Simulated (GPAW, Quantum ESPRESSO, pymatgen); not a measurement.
# ZrV2: is the PBEsol cell converged?

The experiment: a structure determination of ZrV2 (Physics of Metals and Metallography 46 52 1978; from the Crystallography Open Database) gives coordinates of symmetry Fd-3m and, in the standard setting, a = 7.4300 Å; the temperature isn't stated. Of 3 other database entries left by a screen for date, conditions and known doubts (one for each paper, copies merged, outliers from papers on other subjects dropped), 3 agree within 0.3 % on the edges; their volumes differ by -0.4 to +0.8 %. The edges are given to two decimals, so volume errors under about 0.2 % aren't resolved. The runs start from another database entry of the same phase, one of these (a = 7.4500 Å). The calculations give a static lattice, without the thermal and zero-point expansion that the measured cell holds, so a cell somewhat smaller than measured can be the better one. Before PBEsol is judged against this, how far do numerical settings move its result?

Calculated with Quantum ESPRESSO 7.5; plane-wave DFT, scalar-relativistic, without spin-orbit coupling; levels PBEsol, program as each step says.

## 1. Set-up

It takes space group Fd-3m (No. 227, cubic). The conventional cell has a = 7.450 Å, b = 7.450 Å, c = 7.450 Å, α = 90.00°, β = 90.00°, γ = 90.00°. Nearest to Zr lie 12 V at 3.09 Å and 4 Zr at 3.23 Å. Nearest to V lie 6 V at 2.63 Å and 6 Zr at 3.09 Å. Farther neighbours are not listed.

## 2. PBEsol, the base run (Quantum ESPRESSO, GBRV 1.5 ultrasoft)

The work starts with PBEsol at the base settings of this series. The cutoff is 544 eV.

File pw.in:

```
&control
  calculation = 'vc-relax'
  pseudo_dir = './'
  outdir = './tmp'
  disk_io = 'none'
  tstress = .true.
  tprnfor = .true.
  forc_conv_thr = 3.89e-04
  etot_conv_thr = 1.0e-4
  nstep = 60
/
&system
  ibrav = 0
  nat = 6
  ntyp = 2
  ecutwfc = 40
  ecutrho = 240
  occupations = 'smearing'
  smearing = 'fd'
  degauss = 0.00367
  nspin = 2
  starting_magnetization(2) = 0.40
/
&electrons
  conv_thr = 3.0e-08
  mixing_beta = 0.4
  electron_maxstep = 120
/
&ions
/
&cell
  press_conv_thr = 0.15
/
ATOMIC_SPECIES
  Zr 91.224 zr_pbesol_v1.uspp.F.UPF
  V 50.941 v_pbesol_v1.4.uspp.F.UPF
CELL_PARAMETERS angstrom
  0.00000000 3.72500000 3.72500000
  3.72500000 0.00000000 3.72500000
  3.72500000 3.72500000 0.00000000
ATOMIC_POSITIONS crystal
  Zr 0.00000000 0.00000000 0.00000000
  Zr 0.25000000 0.25000000 0.25000000
  V 0.62500000 0.62500000 0.62500000
  V 0.12500000 0.62500000 0.62500000
  V 0.62500000 0.62500000 0.12500000
  V 0.62500000 0.12500000 0.62500000
K_POINTS automatic
  8 8 8 0 0 0
```

The run is started by

```bash
$ OMP_NUM_THREADS=1 mpirun -n 8 pw.x -nk 8 -in pw.in > pw.x.log
```

Log:

```text
Program PWSCF v.7.5 starts

     This program is part of the open-source Quantum ESPRESSO suite
     for quantum simulation of materials; please cite
         "P. Giannozzi et al., J. Phys.:Condens. Matter 21 395502 (2009);
         "P. Giannozzi et al., J. Phys.:Condens. Matter 29 465901 (2017);
         "P. Giannozzi et al., J. Chem. Phys. 152 154105 (2020);
          URL
     in publications or presentations arising from this work. More details at

     Parallel version (MPI & OpenMP), running on       8 processor cores
     Number of MPI processes:                 8
     Threads/MPI process:                     1

     MPI processes distributed on     1 nodes
     237790 MiB available memory on the printing compute node when the environment starts

     Current dimensions of program PWSCF are:
     Max number of different atomic species (ntypx) = 10
     Max number of k-points (npk) =  40000
     Max angular momentum in pseudopotentials (lmaxx) =  4
     Message from routine setup:
     using ibrav=0 with symmetry is DISCOURAGED, use correct ibrav instead

     K-points division:     npool     =       8
     Subspace diagonalization in iterative solution of the eigenvalue problem:
     a serial algorithm will be used

     G-vector sticks info
     --------------------
     sticks:   dense  smooth     PW     G-vecs:    dense   smooth      PW
     Sum        1639    1099    313                43895    23829    3839

     Using Slab Decomposition

     bravais-lattice index     =            0
     lattice parameter (alat)  =       9.9550  a.u.
     unit-cell volume          =     697.5983 (a.u.)^3
     number of atoms/cell      =            6
     number of atomic types    =            2
     number of electrons       =        76.00
     number of Kohn-Sham states=           46
     kinetic-energy cutoff     =      40.0000  Ry
     charge density cutoff     =     240.0000  Ry
     scf convergence threshold =      3.0E-08
     mixing beta               =       0.4000
     number of iterations used =            8  plain     mixing
     energy convergence thresh.=      1.0E-04
     force convergence thresh. =      3.9E-04
     press convergence thresh. =      1.5E-01
     Exchange-correlation= SLA  PW   PSX  PSC
                           (   1   4  10   8   0   0   0)
     nstep                     =           60

     celldm(1)=   9.954974  celldm(2)=   0.000000  celldm(3)=   0.000000
     celldm(4)=   0.000000  celldm(5)=   0.000000  celldm(6)=   0.000000

     crystal axes: (cart. coord. in units of alat)
               a(1) = (   0.000000   0.707107   0.707107 )
               a(2) = (   0.707107   0.000000   0.707107 )
               a(3) = (   0.707107   0.707107   0.000000 )

     reciprocal axes: (cart. coord. in units 2 pi/alat)
               b(1) = ( -0.707107  0.707107  0.707107 )
               b(2) = (  0.707107 -0.707107  0.707107 )
               b(3) = (  0.707107  0.707107 -0.707107 )

     PseudoPot. # 1 for Zr read from file:
     ./zr_pbesol_v1.uspp.F.UPF
     Pseudo is Ultrasoft + core correction, Zval = 12.0
     Generated by new atomic code, or converted to UPF format
     Using radial grid of  887 points,  6 beta functions with:
                l(1) =   0
                l(2) =   0
                l(3) =   1
                l(4) =   1
                l(5) =   2
                l(6) =   2
     Q(r) pseudized with  6 coefficients,  rinner =    1.200   1.200   1.200
                                                       1.200   1.200

     PseudoPot. # 2 for V  read from file:
     ./v_pbesol_v1.4.uspp.F.UPF
     Pseudo is Ultrasoft + core correction, Zval = 13.0
     Generated by new atomic code, or converted to UPF format
     Using radial grid of  853 points,  6 beta functions with:
                l(1) =   0
                l(2) =   0
                l(3) =   1
                l(4) =   1
[...]
Q(r) pseudized with  8 coefficients,  rinner =    1.100   1.100   1.100
                                                       1.100   1.100

     atomic species   valence    mass     pseudopotential
     Zr               12.00    91.22400     Zr( 1.00)
     V                13.00    50.94100     V ( 1.00)

     Starting magnetic structure
     atomic species   magnetization
     Zr              0.000
     V               0.400

     48 Sym. Ops., with inversion, found (24 have fractional translation)

   Cartesian axes

     site n.     atom                  positions (alat units)
         1        Zr     tau(   1) = (   0.0000000   0.0000000   0.0000000  )
         2        Zr     tau(   2) = (   0.3535534   0.3535534   0.3535534  )
         3        V      tau(   3) = (   0.8838835   0.8838835   0.8838835  )
         4        V      tau(   4) = (   0.8838835   0.5303301   0.5303301  )
         5        V      tau(   5) = (   0.5303301   0.5303301   0.8838835  )
         6        V      tau(   6) = (   0.5303301   0.8838835   0.5303301  )

     number of k points=    29  Fermi-Dirac smearing, width (Ry)=  0.0037
     [... k-point list left out ...]

     Dense  grid:    43895 G-vectors     FFT dimensions: (  60,  60,  60)

     Smooth grid:    23829 G-vectors     FFT dimensions: (  48,  48,  48)

[...]
atomic species   magnetization
     Zr              0.000
     V               0.000

     48 Sym. Ops., with inversion, found (24 have fractional translation)

   Cartesian axes

     site n.     atom                  positions (alat units)
         1        Zr     tau(   1) = (   0.0000000  -0.0000000   0.0000000  )
         2        Zr     tau(   2) = (   0.3443426   0.3443426   0.3443426  )
         3        V      tau(   3) = (   0.8608566   0.8608566   0.8608566  )
         4        V      tau(   4) = (   0.8608566   0.5165140   0.5165140  )
         5        V      tau(   5) = (   0.5165140   0.5165140   0.8608566  )
         6        V      tau(   6) = (   0.5165140   0.8608566   0.5165140  )

     number of k points=    29  Fermi-Dirac smearing, width (Ry)=  0.0037
     [... k-point list left out ...]

     Dense  grid:    40533 G-vectors     FFT dimensions: (  48,  48,  48)

     Smooth grid:    22123 G-vectors     FFT dimensions: (  40,  40,  40)

     Estimated max dynamical RAM per process >      85.90 MB

     Estimated total dynamical RAM >     548.67 MB

     Check: negative core charge=   -0.000008
     Generating pointlists ...

     Initial potential from superposition of free atoms

     starting charge      75.9915, renormalised to      76.0000

[...]
Starting wfcs are   66 randomized atomic wfcs

[...]
per-process dynamical memory:    67.1 Mb

     Self-consistent Calculation

[...]
c_bands:  2 eigenvalues not converged
     c_bands:  1 eigenvalues not converged
     c_bands:  2 eigenvalues not converged
     c_bands:  1 eigenvalues not converged
[...]
total energy              =    -778.17426619 Ry
[...]
iteration # 13     ecut=    40.00 Ry     beta= 0.40
     Davidson diagonalization with overlap
     ethr =  1.40E-09,  avg # of iterations =  4.8

[...]
total cpu time spent up to now is      216.6 secs

     total energy              =    -778.17426662 Ry
     estimated scf accuracy    <       0.00000002 Ry

     total magnetization       =    -0.00 Bohr mag/cell
     absolute magnetization    =     0.00 Bohr mag/cell

     iteration # 14     ecut=    40.00 Ry     beta= 0.40
     Davidson diagonalization with overlap
     ethr =  3.25E-11,  avg # of iterations =  4.0

[...]
total cpu time spent up to now is      218.6 secs

     total energy              =    -778.17426662 Ry
     estimated scf accuracy    <       0.00000001 Ry

     total magnetization       =    -0.00 Bohr mag/cell
     absolute magnetization    =     0.00 Bohr mag/cell

     iteration # 15     ecut=    40.00 Ry     beta= 0.40
     Davidson diagonalization with overlap
     ethr =  1.52E-11,  avg # of iterations =  2.8

     negative rho (up, down):  6.499E-02 6.499E-02

     total cpu time spent up to now is      220.4 secs

     total energy              =    -778.17426662 Ry
     estimated scf accuracy    <          2.5E-09 Ry

     total magnetization       =    -0.00 Bohr mag/cell
     absolute magnetization    =     0.00 Bohr mag/cell

     iteration # 16     ecut=    40.00 Ry     beta= 0.40
     Davidson diagonalization with overlap
     ethr =  3.30E-12,  avg # of iterations =  4.7

     negative rho (up, down):  6.499E-02 6.499E-02

     total cpu time spent up to now is      222.7 secs

     total energy              =    -778.17426662 Ry
     estimated scf accuracy    <          2.4E-09 Ry

     total magnetization       =    -0.00 Bohr mag/cell
     absolute magnetization    =     0.00 Bohr mag/cell

     iteration # 17     ecut=    40.00 Ry     beta= 0.40
     Davidson diagonalization with overlap
     ethr =  3.21E-12,  avg # of iterations =  1.6

     negative rho (up, down):  6.499E-02 6.499E-02

     Magnetic moment per site  (integrated on atomic sphere of radius R)
[...]
atom   2 (R=0.238)  charge= 10.0997  magn=  0.0000
     atom   3 (R=0.203)  charge= 11.3104  magn= -0.0000
     atom   4 (R=0.203)  charge= 11.3104  magn= -0.0000
     atom   5 (R=0.203)  charge= 11.3104  magn= -0.0000
     atom   6 (R=0.203)  charge= 11.3104  magn= -0.0000

     total cpu time spent up to now is      224.3 secs

     End of self-consistent calculation
     [... eigenvalues left out ...]
     the Fermi energy is    15.9280 ev

!    total energy              =    -778.17426662 Ry
     estimated scf accuracy    <          2.4E-10 Ry
     smearing contrib. (-TS)   =      -0.00684039 Ry
     internal energy E=F+TS    =    -778.16742623 Ry

     The total energy is F=E-TS. E is the sum of the following terms:
     one-electron contribution =    -246.13363022 Ry
     hartree contribution      =     158.42622360 Ry
     xc contribution           =    -113.32716342 Ry
     ewald contribution        =    -577.13285619 Ry

     total magnetization       =    -0.00 Bohr mag/cell
     absolute magnetization    =     0.00 Bohr mag/cell

     convergence has been achieved in  17 iterations

     negative rho (up, down):  6.499E-02 6.499E-02

     Forces acting on atoms (cartesian axes, Ry/au):

[...]
atom    2 type  1   force =    -0.00000000   -0.00000000    0.00000000
     atom    3 type  2   force =    -0.00000000    0.00000000   -0.00000000
     atom    4 type  2   force =    -0.00000000   -0.00000000    0.00000000
     atom    5 type  2   force =     0.00000000    0.00000000   -0.00000000
     atom    6 type  2   force =    -0.00000000   -0.00000000    0.00000000

     Total force =     0.000000     Total SCF correction =     0.000000

     Computing stress (Cartesian axis) and pressure

     negative rho (up, down):  6.499E-02 6.499E-02
          total   stress  (Ry/bohr**3)                   (kbar)     P=        0.07
   0.00000051  -0.00000000  -0.00000000            0.07       -0.00       -0.00
  -0.00000000   0.00000051  -0.00000000           -0.00        0.07       -0.00
  -0.00000000  -0.00000000   0.00000051           -0.00       -0.00        0.07

     Message from routine punch:
     Nothing written, as per user request (disk_io='none')

     [... timings left out ...]
=------------------------------------------------------------------------------=
   JOB DONE.
=------------------------------------------------------------------------------=
```

Run time: 3.8 min. Hardware: 8 MPI ranks of Arm Neoverse V2, shared host; peak memory 1.1 GiB.

The steps of the relaxation:

```
step  energy less that of the first step (eV)  largest force (eV/Å)  volume (Å³)
   1                                   0.0000                0.0000       103.37
   2                                  -0.2366                0.0000        98.07
   3                                  -0.2672                0.0000        95.22
   4                                  -0.2676                0.0000        95.51
   5                                  -0.2676                0.0000        95.50
   6                                  -0.2666                0.0000        95.50
```

```
conventional cell, symmetrised  before  after  change
                         a (Å)   7.450  7.256  -2.6 %
                         b (Å)   7.450  7.256  -2.6 %
                         c (Å)   7.450  7.256  -2.6 %
              volume (Å³/atom)   17.23  15.92  -7.6 %
```

Final coordinates:

```xyz
6
Lattice="0.0000 3.6280 3.6280 3.6280 0.0000 3.6280 3.6280 3.6280 0.0000" Properties=species:S:1:pos:R:3 pbc="T T T"
Zr    0.0000    0.0000    0.0000
Zr    1.8140    1.8140    1.8140
V     4.5349    4.5349    4.5349
V     4.5349    2.7210    2.7210
V     2.7210    2.7210    4.5349
V     2.7210    4.5349    2.7210
```

Quantum ESPRESSO ends a cell relaxation with one calculation on a basis chosen anew, whose energy isn't comparable with those of the walk. The program keeps the symmetry of the start, so no distortion to lower symmetry was tested.

Conventional cell: a = 7.2559 Å (-2.34 %); volume 15.917 Å³ an atom; the starting moments died out.

PBEsol: volume error -6.9 %.

## 3. PBEsol, k-mesh 4×4×4

This run takes the base input with another k-mesh, to see whether the cell has converged in Brillouin-zone sampling.

Changes to pw.in since step 2:

```diff
@@ -48,2 +48,2 @@
 K_POINTS automatic
-  8 8 8 0 0 0
+  4 4 4 0 0 0
```

Log:

```text
[banner, memory and clock lines left out]
Program PWSCF v.7.5 starts

          URL

     Message from routine setup:
     using ibrav=0 with symmetry is DISCOURAGED, use correct ibrav instead

     G-vector sticks info

     bravais-lattice index     =            0
     lattice parameter (alat)  =       9.9550  a.u.
     unit-cell volume          =     697.5983 (a.u.)^3
     number of atoms/cell      =            6
[...]
Computing stress (Cartesian axis) and pressure

     negative rho (up, down):  6.498E-02 6.498E-02
          total   stress  (Ry/bohr**3)                   (kbar)     P=       -0.01
[...]
-0.00000000  -0.00000009   0.00000000           -0.00       -0.01        0.00
   0.00000000   0.00000000  -0.00000009            0.00        0.00       -0.01

     Message from routine punch:
     Nothing written, as per user request (disk_io='none')

     [... timings left out ...]
[key lines of the parts left out:]
!    total energy              =    -778.17401520 Ry
total magnetization       =     0.00 Bohr mag/cell
the Fermi energy is    15.8985 ev
convergence has been achieved in  18 iterations
```

Elapsed: 71 s, on 8 MPI ranks; peak memory 1.1 GiB; 9.4 min of CPU time.

Conventional cell: a = 7.2606 Å (-2.28 %); volume 15.948 Å³ an atom; the starting moments died out.

PBEsol, k-mesh 4×4×4: volume error -6.7 %, against -6.9 % for PBEsol; the edges move by 0.06 % at most.

(Part 1 of 2 ends here.)

[Logs are printed without paths, hosts, clocks, repeated set-up lines and the standing remarks that a program may print on its own settings, such as how far it seeks lower states.]

[Hosts, paths, dates, database ids (printed as entryN), source tags and the programs' standing remarks are cut or masked in the printed files.]

[Quantum ESPRESSO's closing line is left out.]
